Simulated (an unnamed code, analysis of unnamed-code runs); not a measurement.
# monolayer BiS2 with a S adatom (on top): binding, spin and levels

Question: how strongly does the S adatom (on top) bind to monolayer BiS2, in which spin state, and does it put states into the gap? Model: a cell of 36 host atoms with 1 S put in, with vacuum above and below.

Calculated with the unnamed code; plane-wave PAW DFT, PBE, LDA and PBEsol; supercells relaxed in a periodic cell with vacuum, the primitive cell and the final single points with the Coulomb interaction cut along the normal.

Report form: the programs' logs are mostly left out.

## Step 1: Starting point

The cell holds 37 atoms: 12 Bi and 25 S. Cell: a = 15.709 Å, b = 12.317 Å, c = 38.000 Å, α = 90.0°, β = 90.0°, γ = 105.2°. It derives from BiS2 (BiS2 monolayer (from C2/m)), repeated 2×3×1. Vacuum lies along c. Nearest the centre at fractional (0.570, 0.690, 0.601): S37 at 0.00 Å, S33 at 2.31 Å, Bi32 at 4.41 Å, Bi26 at 4.41 Å, Bi7 at 4.48 Å, S18 at 4.59 Å, S12 at 4.59 Å, S21 at 4.71 Å.

Coordinates:

```xyz
37
Lattice="15.7068 -0.2345 0.0000 -3.0413 11.9354 0.0000 0.0000 0.0000 38.0000" Properties=species:S:1:pos:R:3
Bi    6.6724    3.8186   18.5421
Bi    2.4102    2.7326   19.4579
S     1.3709    0.3493   20.5656
S     4.4223    1.1268   18.1643
S     0.8720    2.3406   17.4344
S     5.6741    1.4458   19.8357
Bi    5.6586    7.7971   18.5421
Bi    1.3965    6.7110   19.4579
S     0.3572    4.3278   20.5656
S     3.4085    5.1053   18.1643
S    -0.1417    6.3191   17.4344
S     4.6603    5.4243   19.8357
Bi    4.6449   11.7756   18.5421
Bi    0.3827   10.6895   19.4579
S    -0.6566    8.3063   20.5656
S     2.3948    9.0838   18.1643
S    -1.1555   10.2976   17.4344
S     3.6466    9.4028   19.8357
Bi   14.5258    3.7013   18.5421
Bi   10.2636    2.6153   19.4579
S     9.2243    0.2321   20.5656
S    12.2757    1.0096   18.1643
S     8.7254    2.2233   17.4344
S    13.5275    1.3285   19.8357
Bi   13.5120    7.6798   18.5421
Bi    9.2499    6.5938   19.4579
S     8.2106    4.2105   20.5656
S    11.2619    4.9881   18.1643
S     7.7117    6.2018   17.4344
S    12.5137    5.3070   19.8357
Bi   12.4982   11.6583   18.5421
Bi    8.2361   10.5722   19.4579
S     7.1968    8.1890   20.5656
S    10.2482    8.9665   18.1643
S     6.6979   10.1803   17.4344
S    11.4999    9.2855   19.8357
S     6.8606    8.1034   22.8449
```

The cell's shortest repeat is 12.3 Å.

## Step 2: The perfect sheet

One layer is cut from the bulk crystal and relaxed, atoms and in-plane cell, with the Coulomb interaction cut along the normal so that the layer doesn't feel its images.

cell/input.yaml

```yaml
crystal:
  lattice:
    - [8.189073, 0.0, 0.0]
    - [-0.998575, 3.918884, 0.0]
    - [0.0, 0.0, 26.889766]
  atoms:
    - { symbol: Bi, position: [1.0, 1.0, 0.4658301] }
    - { symbol: Bi, position: [0.3743073, 0.6871536, 0.5341699] }
    - { symbol: S, position: [0.1408434, 0.0704217, 0.5537336] }
    - { symbol: S, position: [0.5709513, 0.2854757, 0.4824819] }
    - { symbol: S, position: [0.2334639, 0.6167319, 0.4462664] }
    - { symbol: S, position: [0.8033559, 0.401678, 0.5175181] }
  periodic: [true, true, false]
basis:
  ecutwfc: 420
  xc_grid: 2
hamiltonian:
  xc: pbe
  pseudopotentials: { kind: paw, paw: { folder: soft_1 } }
kpoints:
  mp_grid: { grid: [9, 9, 1] }
scf:
  occupations: { method: fermi_dirac, width: 0.02 }
  max_iter: 60
relax:
  f_tol: 0.005
  max_steps: 60
  cell: {}
output:
  forces: true
checkpoint:
  write: "../cell.run"
  compress: false
  write_wavefunctions: false
  write_every: 100000
```

The run is started by

```
dft run input.yaml --threads 32 --pin off --max-ram 84787MiB --backend cuda --events-out ev --progress --plain --runs-dir out --max-vram 78GiB
```

Wall time 16 s (1 × NVIDIA GB200 with 32 threads of Arm Neoverse V2, shared host); peak memory 1.2 GiB.

The in-plane vectors went from 8.189 and 4.044 Å, as in the bulk, to 7.854 and 4.106 Å; the layer is 3.13 Å thick between its outer atoms.

## Step 3: Does the sheet stay flat and symmetric?

The defect-free supercell is relaxed from atoms displaced by 0.08 Å at random. A buckling or a charge-density wave of the sheet itself would otherwise be counted to the defect.

pristine.relax/input.yaml

```yaml
crystal:
  lattice:
    - [15.706790891, -0.2345360396, 0.0]
    - [-3.0412834907, 11.9354465051, 0.0]
    - [0.0, 0.0, 15.0]
  atoms:
    - { symbol: Bi, position: [0.4886165296, 0.3295388432, 0.4694751881] }
    - { symbol: Bi, position: [0.1985371037, 0.2328457012, 0.5305248119] }
    - { symbol: S, position: [0.0933059574, 0.0311019858, 0.6043710161] }
    - { symbol: S, position: [0.3009789143, 0.1003263048, 0.4442896421] }
[... 26 atom lines left out ...]
    - { symbol: Bi, position: [0.9886165296, 0.9962055099, 0.4694751881] }
    - { symbol: Bi, position: [0.6985371037, 0.8995123679, 0.5305248119] }
    - { symbol: S, position: [0.5933059574, 0.6977686525, 0.6043710161] }
    - { symbol: S, position: [0.8009789143, 0.7669929714, 0.4442896421] }
    - { symbol: S, position: [0.5938476759, 0.864615892, 0.3956289839] }
    - { symbol: S, position: [0.886174719, 0.795391573, 0.5557103579] }
basis:
  ecutwfc: 420
  xc_grid: 2
hamiltonian:
  xc: pbe
  pseudopotentials: { kind: paw, paw: { folder: soft_1 } }
kpoints:
  mp_grid: { grid: [2, 1, 1] }
scf:
  occupations: { method: fermi_dirac, width: 0.01 }
  max_iter: 60
output:
  forces: true
relax:
  f_tol: 0.015
  max_steps: 100
  random_displacement: { amplitude: 0.08, seed: 5684 }
```

Elapsed: 4.7 s, on 1 × NVIDIA GB200 with 32 threads; peak memory 1.4 GiB.

At a 2×1×1 Γ-centred mesh the symmetric supercell lies within 4 meV an atom of the primitive cell's dense mesh.

It ends 0.002 eV below the symmetric cell, so the symmetric sheet is kept as the host.

## Step 4: Band edges against the vacuum level

With the interaction cut along the normal, the potential far from the sheet is the zero of energy, so band edges and defect states of different cells share one scale, as long as a cell has no dipole along the normal.

host/input.yaml

```yaml
crystal:
  lattice:
    - [7.8533954455, -0.1172680198, 0.0]
    - [-1.0137611636, 3.9784821684, 0.0]
    - [0.0, 0.0, 38.0]
  atoms:
    - { symbol: Bi, position: [0.9772330593, 0.9886165296, 0.4879507322] }
    - { symbol: Bi, position: [0.3970742074, 0.6985371037, 0.5120492678] }
    - { symbol: S, position: [0.1866119149, 0.0933059574, 0.5411990853] }
    - { symbol: S, position: [0.6019578287, 0.3009789143, 0.4780090692] }
    - { symbol: S, position: [0.1876953518, 0.5938476759, 0.4588009147] }
    - { symbol: S, position: [0.772349438, 0.386174719, 0.5219909308] }
  periodic: [true, true, false]
basis:
  ecutwfc: 420
  xc_grid: 2
hamiltonian:
  xc: pbe
  pseudopotentials: { kind: paw, paw: { folder: soft_1 } }
kpoints:
  mp_grid: { grid: [4, 3, 1] }
  band_path: { path: [VBM, CBM], npoints: 1 }
scf:
  occupations: { method: fixed }
  max_iter: 60
output:
  forces: true
  eigenvalues: true
  write_potential: true
  volumetric_format: npy
```

The job ended after 6.4 s (1 × NVIDIA GB200 with 32 threads; peak memory 1.8 GiB).

No search for the edges ended, so they are those of this mesh alone, and the true gap can be smaller. The valence top lies 5.72 eV and the conduction bottom 4.23 eV below the vacuum level: a gap of 1.49 eV.

## Step 5: Relaxing the neutral defect

Atoms start from random displacements, so no symmetry is imposed. The relaxation runs in a plain periodic cell, 22 Å high against 38 Å with the cut-off, with 19 Å between the perfect sheet and its image; that is cheaper, but a defect with a dipole feels the field of its images there. Several total moments are run in turn (0 without spin polarisation, the others held), because an open shell can settle in more than one spin state.

q0.relax_smeared/input.yaml

```yaml
crystal:
  lattice:
    - [15.70679089, -0.23453604, 0.0]
    - [-3.04128349, 11.93544651, 0.0]
    - [0.0, 0.0, 22.0]
  atoms:
    - { symbol: Bi, position: [0.48861653, 0.32953884, 0.47918763] }
    - { symbol: Bi, position: [0.1985371, 0.2328457, 0.52081237] }
    - { symbol: S, position: [0.09330596, 0.03110199, 0.57116206] }
    - { symbol: S, position: [0.30097891, 0.1003263, 0.46201567] }
    - { symbol: S, position: [0.09384768, 0.19794923, 0.42883794] }
    - { symbol: S, position: [0.38617472, 0.12872491, 0.53798433] }
    - { symbol: Bi, position: [0.48861653, 0.66287218, 0.47918763] }
    - { symbol: Bi, position: [0.1985371, 0.56617903, 0.52081237] }
[... 25 atom lines left out ...]
    - { symbol: S, position: [0.80097891, 0.76699297, 0.46201567] }
    - { symbol: S, position: [0.59384768, 0.86461589, 0.42883794] }
    - { symbol: S, position: [0.88617472, 0.79539157, 0.53798433] }
    - { symbol: S, position: [0.570422, 0.690141, 0.67476718] }
basis:
  ecutwfc: 420
  xc_grid: 2
hamiltonian:
  xc: pbe
  pseudopotentials: { kind: paw, paw: { folder: soft_1 } }
kpoints:
  mp_grid: { grid: [2, 1, 1] }
scf:
  occupations: { method: fermi_dirac, width: 0.01 }
  max_iter: 60
output:
  forces: true
relax:
  f_tol: 0.03
  max_steps: 80
  random_displacement: { amplitude: 0.08, seed: 5634 }
```

Wall time 9.6 s (1 × NVIDIA GB200 with 32 threads); peak memory 1.6 GiB.

In the next tables energies count from the displaced start, and moves from the positions in the input.

Step by step:

```csv
step,energy less that of the first step (eV),largest force component (eV/Å)
1,0.0000,2.8918
2,-0.9718,1.8383
3,-1.2479,0.7652
4,-1.2748,0.1636
5,-1.2570,0.2996
6,-1.2928,0.0297
7,-1.2943,0.0282
8,-1.2946,0.0134
```

Relaxation step 5 was tried and not accepted.

The atoms that moved most (Å, from the sites as typed, ahead of the random displacement, the mean shift of all atoms taken out):

```csv
atom,dx,dy,dz,length
S37,-0.470,-0.131,-0.537,0.725
Bi7,-0.080,-0.021,-0.152,0.173
S34,-0.038,-0.011,0.156,0.161
Bi32,0.021,0.109,0.105,0.152
Bi26,0.068,-0.082,0.103,0.148
S35,0.058,-0.016,0.087,0.105
S29,0.041,0.040,0.085,0.102
S36,0.077,0.016,0.057,0.097
```

Final coordinates:

```xyz
37
Lattice="15.7068 -0.2345 0.0000 -3.0413 11.9354 0.0000 0.0000 0.0000 22.0000" Properties=species:S:1:pos:R:3
Bi    6.6840    3.8321   10.5560
Bi    2.4252    2.7348   11.4664
S     1.3779    0.3530   12.5767
S     4.4201    1.1184   10.1772
S     0.9162    2.3424    9.4285
S     5.6932    1.4467   11.8307
Bi    5.5853    7.7747   10.3796
Bi    1.4097    6.7113   11.4385
S     0.3548    4.3417   12.5422
S     3.4373    5.0815   10.1550
S    -0.1111    6.3316    9.4052
S     4.6867    5.4679   11.8202
Bi    4.6645   11.7626   10.5582
Bi    0.4020   10.6912   11.4781
S    -0.6333    8.2859   12.5629
S     2.4046    9.1142   10.1620
S    -1.1119   10.3041    9.4393
S     3.6918    9.3715   11.8232
Bi   14.5667    3.7127   10.4940
Bi   10.2686    2.6161   11.4451
S     9.2087    0.2659   12.5963
S    12.2912    1.0058   10.1506
S     8.7333    2.2213    9.4303
S    13.5545    1.3454   11.8092
Bi   13.5379    7.6951   10.5371
Bi    9.3249    6.5100   11.5504
S     8.2131    4.1678   12.5950
S    11.2709    4.9921   10.1451
S     7.7594    6.2407    9.5091
S    12.5425    5.3012   11.8034
Bi   12.5306   11.6543   10.5481
Bi    8.2639   10.6794   11.5522
S     7.1944    8.1853   12.4984
S    10.2172    8.9544   10.3103
S     6.7630   10.1632    9.5108
S    11.5837    9.3004   11.8820
S     6.3980    7.9713   14.2974
```

All neutral relaxations:

```csv
moment (μB),filling,outcome,structures computed,largest displacement from the input (Å),added thickness (Å),time
0,smeared,converged,8,0.73,1.76,9.6 s
2,smeared,converged,20,2.51,1.59,45 s
```

With the common shift of the atoms taken out, the largest displacement is 0.73 Å, and the sheet with its defect is 1.76 Å thicker than the perfect one.

The adatom ends 1.70 Å above the sheet's highest atom, with S33 at 1.98 Å, S12 at 3.92 Å, S18 at 3.92 Å and Bi7 at 4.01 Å nearest.

## Step 6: Energies and states on the vacuum scale

Single points with the cut-off give energies without the images along the normal, and levels against the vacuum; the images in the plane remain.

The cell differs from the one that the last finished run ended in (c 22.000 → 38.000 Å).

q0.point.pbe/input.yaml

```yaml
crystal:
  lattice:
    - [15.70679089, -0.23453604, 0.0]
    - [-3.04128349, 11.93544651, 0.0]
    - [0.0, 0.0, 38.0]
  atoms:
    - { symbol: Bi, position: [0.48957797, 0.3306867, 0.48831899] }
    - { symbol: Bi, position: [0.19953339, 0.23304502, 0.51227379] }
[... 9 atom lines left out ...]
    - { symbol: S, position: [0.38856756, 0.46575719, 0.5215838] }
[... 5 atom lines left out ...]
    - { symbol: S, position: [0.38856215, 0.79282332, 0.52166626] }
[... 7 atom lines left out ...]
    - { symbol: Bi, position: [0.70197309, 0.55922954, 0.51448301] }
[... 5 atom lines left out ...]
    - { symbol: Bi, position: [0.70206281, 0.90856141, 0.5145332] }
    - { symbol: S, position: [0.59309001, 0.69744961, 0.53942943] }
[... 3 atom lines left out ...]
    - { symbol: S, position: [0.53870928, 0.67845107, 0.58677275] }
  periodic: [true, true, false]
basis:
  ecutwfc: 420
  xc_grid: 2
hamiltonian:
  xc: pbe
  pseudopotentials: { kind: paw, paw: { folder: soft_1 } }
kpoints:
  mp_grid: { grid: [2, 1, 1] }
scf:
  occupations: { method: fermi_dirac, width: 0.01 }
  max_iter: 60
output:
  forces: true
  eigenvalues: true
  eigenstates: { localisation: true }
  populations: true
checkpoint:
  write: "../q0.point.pbe.run"
  compress: false
  write_wavefunctions: false
  write_every: 100000
```

The job ended after 4.6 s (1 × NVIDIA GB200 with 32 threads; peak memory 3.2 GiB).

With the cut-off the largest force on the relaxed structure is 0.017 eV/Å, so the structure stays at rest.

From eigenstates.tsv, first k-point; energies on the run's zero. The participation number counts the atoms that a state is spread over, of 37; bands count from 0.

```csv
spin,band,energy (eV),occupation,participation,largest share on,share
both,159,-6.197,2.00,13.8,S18,0.15
both,160,-6.132,2.00,15.9,S12,0.13
both,161,-6.096,2.00,13.7,S34,0.15
both,162,-5.852,2.00,17.7,S34,0.08
both,163,-5.465,2.00,2.9,S37,0.57
both,164,-5.113,2.00,2.5,S37,0.61
both,165,-4.320,0.00,31.9,Bi1,0.05
both,166,-4.194,0.00,28.3,Bi19,0.05
both,167,-3.797,0.00,28.7,Bi32,0.07
both,168,-3.671,0.00,28.2,Bi7,0.07
both,169,-3.626,0.00,28.8,Bi13,0.06
```

Under PBE at the first k-point of a 2×1×1 Γ-centred mesh, the highest filled state is spread over 3 of 37 atoms, and the lowest empty one, 0.79 eV above it, is spread over 32 of 37 atoms.

Formation energy from total energies, with S (S12 rings, Pnnm; not the stable S8 form) as references:

```csv
total moment (μB),formation energy (eV)
0,1.16
2,1.97
```

At the limits that the elements set: 1.53 eV (Bi-rich) and 1.16 eV (S-rich); other compounds of these elements are not counted.

## Step 7: The same structures under LDA

LDA on the structures relaxed with PBE shows how much of the energy belongs to the functional at a fixed structure; lattice and atoms are not at rest under it.

q0.point.lda/input.yaml, as its differences from q0.point.pbe/input.yaml of step 6:

```diff
@@ -24,4 +24,4 @@
 hamiltonian:
-  xc: pbe
-  pseudopotentials: { kind: paw, paw: { folder: soft_1 } }
+  xc: lda
+  pseudopotentials: { kind: paw, paw: { folder: soft_1 }, xc_functional: pbe }
 kpoints:
@@ -34,6 +34,4 @@
   eigenvalues: true
-  eigenstates: { localisation: true }
-  populations: true
 checkpoint:
-  write: "../q0.point.pbe.run"
+  write: "../q0.point.lda.run"
   compress: false
```

It took 3.5 s on 1 × NVIDIA GB200 with 32 threads; peak memory 2.3 GiB.

Formation energy from total energies, with S (S12 rings, Pnnm; not the stable S8 form) as references:

```csv
total moment (μB),formation energy (eV)
0,1.15
2,2.03
```

At the limits that the elements set: 1.41 eV (Bi-rich) and 1.15 eV (S-rich); other compounds of these elements are not counted.

Against PBE the formation energy goes from 1.16 to 1.15 eV.

## Step 8: The same structures under PBEsol

PBEsol on the structures relaxed with PBE shows how much of the energy belongs to the functional at a fixed structure; lattice and atoms are not at rest under it.

q0.point.pbesol/input.yaml, as its differences from q0.point.lda/input.yaml of step 7:

```diff
@@ -24,3 +24,3 @@
 hamiltonian:
-  xc: lda
+  xc: pbesol
   pseudopotentials: { kind: paw, paw: { folder: soft_1 }, xc_functional: pbe }
@@ -35,3 +35,3 @@
 checkpoint:
-  write: "../q0.point.lda.run"
+  write: "../q0.point.pbesol.run"
   compress: false
```

Wall time 3.4 s (1 × NVIDIA GB200 with 32 threads); peak memory 2.2 GiB; 15 s of CPU time.

Formation energy from total energies, with S (S12 rings, Pnnm; not the stable S8 form) as references:

```csv
total moment (μB),formation energy (eV)
0,1.13
2,1.95
```

At the limits that the elements set: 1.47 eV (Bi-rich) and 1.13 eV (S-rich); other compounds of these elements are not counted.

Against PBE the formation energy goes from 1.16 to 1.13 eV.

## Step 9: Summary of results

| Item | Value |
| --- | --- |
| valence top of the perfect sheet below vacuum | 5.72 eV |
| gap of the perfect sheet (PBE), on this mesh alone | 1.49 eV |
| largest displacement, common shift taken out | 0.73 Å |
| height of the adatom over the sheet's highest atom | 1.70 Å |
| shortest bond of the adatom | S 1.98 Å |
| formation energy, elements as references (PBE) | 1.16 eV |
| formation energy, elements as references (LDA) | 1.15 eV |
| formation energy, elements as references (PBEsol) | 1.13 eV |
| moment of the lowest state among those obtained | 0 μB |

What this shows: Under PBE the neutral adatom costs 1.16 eV against the perfect sheet and the elements' reference phases, lowest with the moment held at 0 μB; the state with 2 μB lies 0.81 eV higher. The two ended in unlike structures (atoms up to 2.9 Å apart), and neither moment was tried on the other's structure, so this difference is not that of the spin alone. A positive value against the bulk element means that adatoms would rather gather into the element's own phase than spread over the sheet. Across PBE, LDA and PBEsol the formation energy spans 0.03 eV on one structure. What this leaves open: the images lie 12.3 Å apart in the plane; semilocal functionals make the gap too small and spread bound carriers; Kohn–Sham levels are not transition levels, and excitons, strong in sheets, are left out; spin–orbit coupling, which matters for the heavy atoms here, is left out; a free-standing sheet, no substrate.

[Logs are printed without paths, hosts, clocks, repeated set-up lines and the standing remarks that a program may print on its own settings, such as how far it seeks lower states.]

[Hosts, paths, dates, database ids (printed as entryN), source tags and the programs' standing remarks are cut or masked in the printed files.]

[Maps of the electrostatic potential energy from the unnamed code leave out the sawtooth potential of an applied field or a dipole correction, so their vacuum need not be flat.]
